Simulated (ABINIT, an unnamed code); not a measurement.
Two runs on CaC2 (R-3m).

Symmetry: R-3m, No. 166, trigonal system. Conventional cell: a = 3.889 Å, b = 3.889 Å, c = 11.862 Å, α = 90.00°, β = 90.00°, γ = 120.00°. Nearest to Ca lie 6 C at 2.62 Å. Nearest to C lie 1 C at 1.26 Å and 3 Ca at 2.62 Å. Farther neighbours are not listed.

```xyz
3
Lattice="1.9444 1.1226 3.9539 -1.9444 1.1226 3.9539 0.0000 -2.2452 3.9539" Properties=species:S:1:pos:R:3 pbc="T T T"
Ca    0.0000    0.0000    0.0000
C     0.0000    0.0000    6.5585
C     0.0000    0.0000    5.3032
```

The cell and positions are those that the Materials Project relaxed with its own functionals (PBE, PBE+U or r2SCAN), kept fixed.

The first (ABINIT, G0W0 on PBEsol, norm-conserving files, 4×4×4 mesh, 56 bands, screening to 114.3 eV, Godby-Needs plasmon pole) moved the gap on the mesh from 2.59 eV to 4.57 eV.

Question: What gap does the second give (ABINIT, G0W0 on PBEsol, norm-conserving files, 4×4×4 mesh, 56 bands, screening to 114.3 eV, contour deformation)?

4.54 eV, that is −0.03 eV from the first. These two treatments agree here; that need not hold for other pole counts or grids.

In the G0W0 run levels were corrected at 3 k points alone, so a gap called «on the mesh» is the least over those, and an edge elsewhere would be missed.

Wall times in the study that this comes from, which may hold more runs than are used here (ABINIT, PBEsol, CaC2, 3 atoms, cutoff 37 Ha), all on 4 MPI ranks of Arm Neoverse N1, shared host:

| run | k-mesh | bands | screening cutoff | frequencies | wall time |
| --- | --- | --- | --- | --- | --- |
| SCF | 6×6×6 | – | – | – | 28 s |
| states at fixed density | 4×4×4 | 134 | – | – | 3.8 min |
| screening | 4×4×4 | 56 | 4.2 Ha | plasmon pole | 43 s |
| G0W0 self-energy | 4×4×4 | 56 | 4.2 Ha | plasmon pole | 12 s |
| screening | 4×4×4 | 56 | 4.2 Ha | – | 52 s |
| G0W0 self-energy | 4×4×4 | 56 | 4.2 Ha | contour deformation | 9.3 s |

Each time is that of one step. Some steps read the files of earlier runs, which need not all be listed here.

[Paths, hosts, dates, memory and timing lines, banners, echoed tables and standing remarks are left out of the program output.]

[Logs are printed without paths, hosts, clocks, repeated set-up lines and the standing remarks that a program may print on its own settings, such as how far it seeks lower states.]

[Runs of the session that timed out or met a known fault of the program may be left out.]

[Hosts, paths, dates, database ids (printed as entryN), source tags and the programs' standing remarks are cut or masked in the printed files.]

[G0W0 gaps are taken among the corrected bands and points alone; a level outside them can change the order at an edge.]

[Where the unnamed code stands beside ABINIT at settings called matched, ABINIT's density can come from a denser mesh and the files from another edition; pairs whose starting gaps differed by over 0.03 eV were left out, so agreement reads better than it is.]
